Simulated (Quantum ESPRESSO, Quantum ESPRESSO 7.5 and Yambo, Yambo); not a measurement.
# SiC (P6_3mc): G0W0 on several meshes in Yambo

Aim: the GW shift of SiC (P6_3mc) against the k mesh.

Program: Quantum ESPRESSO 7.5 and Yambo 5.3.0. Level of theory: PBE and many-body steps on it, plane waves. Results are calculated unless marked as measured.

## 1. The starting structure

Symmetry: P6_3mc, No. 186, hexagonal system. Conventional cell: a = 3.076 Å, b = 3.076 Å, c = 10.071 Å, α = 90.00°, β = 90.00°, γ = 120.00°. Si has 4 C at 1.88 to 1.89 Å nearest. Nearest to Si lie 4 C at 1.88 to 1.89 Å. C has 4 Si at 1.88 to 1.89 Å nearest. Nearest to C lie 4 Si at 1.88 to 1.89 Å. Farther neighbours are not listed.

The cell and positions are those that the Materials Project relaxed with its own functionals (PBE, PBE+U or r2SCAN), kept fixed.

## 2. Empty states on the mesh, 3×3×2 mesh, 989 bands

This step: Quantum ESPRESSO 7.5; DFT, PBE, plane waves, norm-conserving pseudopotentials.

The sums over transitions need many empty states on a uniform mesh; this step solves for them.

pw.in

```
&control
  calculation = 'nscf'
  prefix = 'x'
  outdir = 'o'
  pseudo_dir = 'pseudo'
/
&system
  ibrav = 0
  nat = 8
  ntyp = 2
  ecutwfc = 74.0
  nbnd = 989
  force_symmorphic = .true.
/
&electrons
  conv_thr = 1e-9
  electron_maxstep = 80
  diago_full_acc = .true.
  diago_thr_init = 5e-6
/
ATOMIC_SPECIES
  Si 28.085 Si.upf
  C 12.011 C.upf
CELL_PARAMETERS angstrom
  3.0756941497 -0.0000000000 0.0000000000
  -1.5378470748 2.6636292679 0.0000000000
  0.0000000000 0.0000000000 10.0706464800
ATOMIC_POSITIONS crystal
  Si 0.6666666667 0.3333333333 0.9378419800
  Si 0.3333333333 0.6666666667 0.4378419800
  Si 0.0000000000 0.0000000000 0.6878943800
  Si 0.0000000000 0.0000000000 0.1878943800
  C 0.6666666667 0.3333333333 0.7498025900
  C 0.3333333333 0.6666666667 0.2498025900
  C 0.0000000000 0.0000000000 0.5004600500
  C 0.0000000000 0.0000000000 0.0004600500
K_POINTS automatic
  3 3 2 0 0 0
```

Started as:

```sh
OMP_NUM_THREADS=1 mpirun -n 4 pw.x -nk 4 -in pw.in > pw.out
```

What it wrote:

```text
Program PWSCF v.7.5 starts

     This program is part of the open-source Quantum ESPRESSO suite
     for quantum simulation of materials; please cite
         "P. Giannozzi et al., J. Phys.:Condens. Matter 21 395502 (2009);
         "P. Giannozzi et al., J. Phys.:Condens. Matter 29 465901 (2017);
         "P. Giannozzi et al., J. Chem. Phys. 152 154105 (2020);
     in publications or presentations arising from this work. More details at

     Atomic positions and unit cell read from directory:
     o/x.save/

     Message from routine setup:
[...]
44.2840  44.4361  44.9853  45.4475  46.1016  46.3343  47.6355  47.8242
     [... 112 further rows ...]
   291.1230 291.3975 291.6252 291.8997 292.2242 292.3363 292.7928 292.9916
   293.1460 293.4069 293.4769 293.6074 293.6232

          k = 0.0000 0.3849-0.1527 (  5978 PWs)   bands (ev):

     [... further k-points ...]

     highest occupied, lowest unoccupied level (ev):     9.6071   12.6184

     XML data file, pseudopotentials, collected wavefunctions

=------------------------------------------------------------------------------=
   JOB DONE.
=------------------------------------------------------------------------------=
```

It took 5.8 min on 4 MPI ranks of Arm Neoverse V2, shared host; peak memory 2.7 GiB; 23 min of CPU time.

This step gave:

```
gap                                                           : 3.011 eV
k of the valence top                                          : 0, 0, 0
k of the conduction bottom                                    : 0, 0.3333, 0
least direct gap                                              : 3.856 eV
k points computed                                             : 6
lowest point of the top converged band, above the valence top : 279.4841 eV
```

On this mesh the gap is 3.011 eV.

The density comes from a self-consistent run that is not shown.

## 3. Conversion and set-up

This step: Yambo 5.3.0; conversion and set-up on PBE, plane waves, norm-conserving pseudopotentials.

The states are converted to the many-body program's format and the q mesh is built.

Started as:

```sh
(cd o/x.save; p2y > p2y.log; mv SAVE ../..); yambo > setup.log
```

What it wrote:

```text
 Yambo, version 5.3.0

 [02] CORE Variables Setup
 =========================

  [02.01] Unit cells
  ==================

  Cell kind             :  HCP
  Atoms in the cell     :  Si  C
  number of Si atoms    :   4
  number of C  atoms    :   4

  List of atomic masses
  Mass of Si    :  28.08500
  Mass of C     :  12.01100

  List of atomic coordinates    : [cc]
  Si1       :   2.90611   1.67784  17.84785  order 1
  Si2       : -0.22762E-09   3.3557       8.3325      order 2
  Si3       :   0.00000   0.00000  13.09116  order 3
[...]
IBZ Q-points                                      :   6
 BZ  Q-points                                      :  18

 K/Q-points units:
 rlu = crystal or reduced units; cc = cartesian coordinates; iku = interal k-units

 Q [1]          [rlu]:  0.000000  0.000000  0.000000
 Q [2]          [rlu]:  0.000000  0.000000 -0.500000
 Q [3]          [rlu]:  0.31044E-17  0.33333       0.0000
 Q [4]          [rlu]:  0.31044E-17  0.33333     -0.50000
 Q [5]          [rlu]:  0.333333  0.333333  0.000000
 Q [6]          [rlu]:  0.333333  0.333333 -0.500000

  [03.01] X indexes
  =================

   [03.01.01] Sigma indexes
   ========================

 [06] Game Over & Game summary
```

## 4. 3×3×2

G0W0 replaces the xc potential by the self-energy, built once from these orbitals. Only a window of levels is corrected, while the sums run over the empty bands that the input names.

This step: G0W0 on PBE, plane waves, norm-conserving pseudopotentials.

gw2.in

```
HF_and_locXC
gw0
dyson
ppa
em1d
rim_cut
RandQpts= 1000000
RandGvec= 1 RL
EXXRLvcs= 74 Ry
VXCRLvcs= 296 Ry
Chimod= "HARTREE"
% BndsRnXp
 1 | 413 |
%
NGsBlkXp= 17 Ry
% LongDrXp
 1 | 1 | 1 |
%
% GbndRnge
 1 | 413 |
%
DysSolver= "n"
ExtendOut
PPAPntXp= 27.21138 eV
% QPkrange
 1 | 1 | 15 | 18 |
 3 | 3 | 15 | 18 |
%
```

Started as:

```sh
OMP_NUM_THREADS=1 mpirun -n 4 yambo -F gw2.in -J gw2 -C gw2 > gw2.log
```

What it wrote:

```text
 Yambo, version 5.3.0

 [02] CORE Variables Setup
 =========================

  [... cell, symmetries and grids as in the set-up ...]

  [02.05] Energies & Occupations
  ==============================

  [X] === General ===
  [X] Electronic Temperature                        :  0.000000  0.000000 [eV K]
  [X] Bosonic    Temperature                        :  0.000000  0.000000 [eV K]
  [X] Finite Temperature mode                       : no
  [X] El. density                                   :  0.38786E+24 [cm-3]
  [X] Fermi Level                                   :  9.607050 [eV]

  [X] === Gaps and Widths ===
  [X] Conduction Band Min                           :  3.011370 [eV]
  [X] Valence Band Max                              :  0.000000 [eV]
  [X] Filled Bands                                  :  16
  [X] Empty Bands                                   :    17   989
  [X] Direct Gap                                    :  3.856449 [eV]
  [X] Direct Gap localized at k                     :  3
  [X] Indirect Gap                                  :  3.011370 [eV]
  [X] Indirect Gap between kpts                     :  1  3
  [X] Last valence band width                       :  2.457014 [eV]
  [X] 1st conduction band width                     :  2.308218 [eV]

 [03] Transferred momenta grid and indexing
 ==========================================

 IBZ Q-points                                      :   6
 BZ  Q-points                                      :  18

 K/Q-points units:
 rlu = crystal or reduced units; cc = cartesian coordinates; iku = interal k-units

 Q [1]          [rlu]:  0.000000  0.000000  0.000000
 Q [2]          [rlu]:  0.000000  0.000000 -0.500000
 Q [3]          [rlu]:  0.31044E-17  0.33333       0.0000
 Q [4]          [rlu]:  0.31044E-17  0.33333     -0.50000
 Q [5]          [rlu]:  0.333333  0.333333  0.000000
 Q [6]          [rlu]:  0.333333  0.333333 -0.500000

 [04] Coloumb potential Random Integration (RIM)
 ===============================================

  [04.01] RIM initialization
  ==========================

  * Diagonal components only detected *

  8 x (sBL volume)        :  0.198010 [a.u.]
  sBZ random points       :  1000000
  Points outside the sBZ  :   7994252
  RL volume               :  0.445522 [a.u.]
  Integrated volume       :  0.445842 [a.u.]

  [04.02] RIM integrals
  =====================

  Gamma point sphere radius             :  0.105725 [a.u.]
  Points outside the sphere             :   812974
  [Int_sBZ(q=0) 1/q^2]*(Vol_sBZ)^(-1/3) =:  7.219046
                                 should be <:  7.795600

  Summary of Coulomb integrals for non-metallic bands |Q|[au] RIM/Bare

  Q [1] 0.100000E-4 0.926041 * Q [2] 0.165080 0.635036
  Q [3] 0.416089 1.145420 * Q [4] 0.447640 1.089992
  Q [5] 0.720687 1.044714 * Q [6] 0.739352 1.038534

 [WARNING] [Xp] User bands 1-413 break level degeneracy

 [05] Dipoles
 ============

  [05.01] Setup: observables and procedures
  =========================================

  [WARNING] [x,Vnl] slows the Dipoles computation. To neglect it rename the ns.kb_pp file

 [06] Dynamic Dielectric Matrix (PPA)
 ====================================

 [WR./gw2//ndb.pp]---------------------------------------------------------------
  Brillouin Zone Q/K grids (IBZ/BZ)                :   6  18   6  18
  RL vectors                                       :   7575 [WF]
  Coulomb cutoff potential                         : none
  Electronic Temperature                           :  0.000000 [K]
  Bosonic    Temperature                           :  0.000000 [K]
  PPA    diel. fun.  energies                      : Perdew, Burke & Ernzerhof(X)+Perdew, Burke & Ernzerhof(C)
  wavefunctions                                    : Perdew, Burke & Ernzerhof(X)+Perdew, Burke & Ernzerhof(C)
  Global Gauge                                     : length
  X matrix size                                    :   661
  X band range                                     :     1   413
  X e/h energy range                               : -1.000000 -1.000000 [eV]
  X Time ordering                                  : R
  X Hxc Kernel                                     : HARTREE
  X Drude frequency                                :  0.000000  0.000000
  X poles                                          :  100.0000 [o/o]
  RL vectors in the sum                            :   7575
  [r,Vnl] included                                 : yes
  Field direction                                  :  0.577350E-5  0.577350E-5  0.577350E-5
  BZ energy Double Grid                            : no
  BZ energy DbGd points                            : 0
  BZ Q point size factor                           : -1.000000
  X Optical Averaged directions                    : none

 [07] Local Exchange-Correlation + Non-Local Fock
 ================================================

 [VXC] Plane waves :   47781
 [EXS] Plane waves :   5987

 QP @ state[ 1 ] K range:  1  1
 QP @ state[ 1 ] b range:  15  18
 QP @ state[ 2 ] K range:  3  3
 QP @ state[ 2 ] b range:  15  18

 [xc] Functional : Perdew, Burke & Ernzerhof(X)+Perdew, Burke & Ernzerhof(C)
 [xc] LIBXC used to calculate xc functional
  PP Number of Atomic Species                      :  2
  NLCC RL compoments                               :   47781
  PP Number of Atomic Species                      :  2
  NLCC RL compoments                               :   47781

 [xc] E_xc :  -12.24063 [Ha]
      E_xc :  -24.48127 [Ry]

  Local XC kind (lXC) : Perdew, Burke & Ernzerhof(X)+Perdew, Burke & Ernzerhof(C)
  Non-Local XC kind (nlXC) : Hartree-Fock

  Corrections @ K [1] :  [eV]
 <15|nlXC|15> = -18.27240 -0.13262E-17 <15|lXC|15> = -15.02830 -0.37762E-15
 <16|nlXC|16> = -18.27292  0.65488E-18 <16|lXC|16> = -15.02830  0.37766E-15
 <17|nlXC|17> = -6.581981  0.14091E-17 <17|lXC|17> = -12.10234 -0.32847E-21
 <18|nlXC|18> = -6.394354 -0.61891E-17 <18|lXC|18> = -12.01083 -0.37759E-15

  Corrections @ K [3] :  [eV]
 <15|nlXC|15> = -17.23272 -0.12826E-16 <15|lXC|15> = -14.05953  0.94417E-16
 <16|nlXC|16> = -18.17055  0.22131E-16 <16|lXC|16> = -14.66267 -0.94475E-16
 <17|nlXC|17> = -6.013719 -0.63037E-18 <17|lXC|17> = -10.76830  0.18882E-15
 <18|nlXC|18> = -6.131333 -0.24900E-17 <18|lXC|18> = -10.83706 -0.16227E-16

 [08] Dyson equation: Newton solver
 ==================================

  [08.01] G0W0 (W PPA)
  ====================

  [  GW  ] Bands range     :     1   413
  [GW/PPA] G damping       :  0.100000 [eV]

  QP @ state[ 1 ] K range:  1  1
  QP @ state[ 1 ] b range:  15  18
  QP @ state[ 2 ] K range:  3  3
  QP @ state[ 2 ] b range:  15  18

   Sc/G bands                                       :     1   413
   Sc/G damping                                     :  0.100000 ev
   Sc bands terminator                              : no
   Sx RL components                                 :   5987

   QP @ state[ 1 ] K range                          :  1  1
   QP @ state[ 1 ] b range                          :  15  18
   QP @ state[ 2 ] K range                          :  3  3
   QP @ state[ 2 ] b range                          :  15  18
   GF energies kind                                 : Perdew, Burke & Ernzerhof(X)+Perdew, Burke & Ernzerhof(C)
   GF WF`s kind                                     : Perdew, Burke & Ernzerhof(X)+Perdew, Burke & Ernzerhof(C)
   Xs energies kind                                 : Perdew, Burke & Ernzerhof(X)+Perdew, Burke & Ernzerhof(C)
   Xs WF`s kind                                     : Perdew, Burke & Ernzerhof(X)+Perdew, Burke & Ernzerhof(C)

 [11] Game Over & Game summary
```

This step gave:

```yaml
g0w0_gap_on_the_points_computed: 3.875 eV
starting_gap_on_the_mesh: 3.011 eV
k_of_the_valence_top: 0, 0, 0
k_of_the_conduction_bottom: 0, 0.3333, 0
least_direct_g0w0_gap_on_the_computed_points: 4.818 eV
z_at_the_valence_top: 0.7904
z_at_the_conduction_bottom: 0.8141
```

The gap on the mesh goes from 3.01 eV to 3.87 eV, a correction of +0.86 eV.

## 5. Empty states on the mesh, 3×3×1 mesh, 413 bands

This step: Quantum ESPRESSO 7.5; DFT, PBE, plane waves, norm-conserving pseudopotentials.

pw.in: that of step 2 with these lines changed.

```diff
@@ -11,3 +11,3 @@
   ecutwfc = 74.0
-  nbnd = 989
+  nbnd = 413
   force_symmorphic = .true.
@@ -37,2 +37,2 @@
 K_POINTS automatic
-  3 3 2 0 0 0
+  3 3 1 0 0 0
```

Started as:

```sh
OMP_NUM_THREADS=1 mpirun -n 4 pw.x -nk 4 -in pw.in > pw.out
```

What it wrote:

```text
[banner, memory and clock lines left out]
Program PWSCF v.7.5 starts

     Atomic positions and unit cell read from directory:
     o/x.save/

     Message from routine setup:
     using ibrav=0 with symmetry is DISCOURAGED, use correct ibrav instead

     Message from routine divide_et_impera:
     suboptimal parallelization: some nodes have no k-points

     G-vector sticks info

     bravais-lattice index     =            0
     lattice parameter (alat)  =       5.8122  a.u.
     unit-cell volume          =     556.7637 (a.u.)^3
     number of atoms/cell      =            8
[...]
156.8199 156.8199 157.4294 157.6656 157.6969

          k = 0.0000 0.3849 0.0000 (  5986 PWs)   bands (ev):

[...]
[... 40 further rows ...]
[...]
159.5099 159.7572 159.8350 160.0720 160.5424

          k = 0.3333 0.5774 0.0000 (  6012 PWs)   bands (ev):

[...]
43.8243  43.8243  44.4886  45.1181  45.1181  45.9033  45.9033  47.4598
     [... 40 further rows ...]
   155.6903 157.0648 157.0648 157.7861 158.0147 158.0147 158.1410 158.1531
   158.1531 158.8227 159.1904 159.1904 159.2792

     highest occupied, lowest unoccupied level (ev):     9.6071   12.6184

     XML data file, pseudopotentials, collected wavefunctions
```

It took 31 s on 4 MPI ranks; peak memory 0.89 GiB; 2.1 min of CPU time.

This step gave:

```yaml
gap: 3.011 eV
k_of_the_valence_top: 0, 0, 0
k_of_the_conduction_bottom: 0, 0.3333, 0
least_direct_gap: 3.856 eV
k_points_computed: 3
lowest_point_of_the_top_converged_band_above_the_valence_top: 148.0898 eV
```

On this mesh the gap is 3.011 eV.

[end of part 1 of 2]

[Paths, hosts, dates, memory and timing lines, banners, echoed tables and standing remarks are left out of the program output.]

[Logs are printed without paths, hosts, clocks, repeated set-up lines and the standing remarks that a program may print on its own settings, such as how far it seeks lower states.]

[Runs of the session that timed out or met a known fault of the program may be left out.]

[Hosts, paths, dates, database ids (printed as entryN), source tags and the programs' standing remarks are cut or masked in the printed files.]
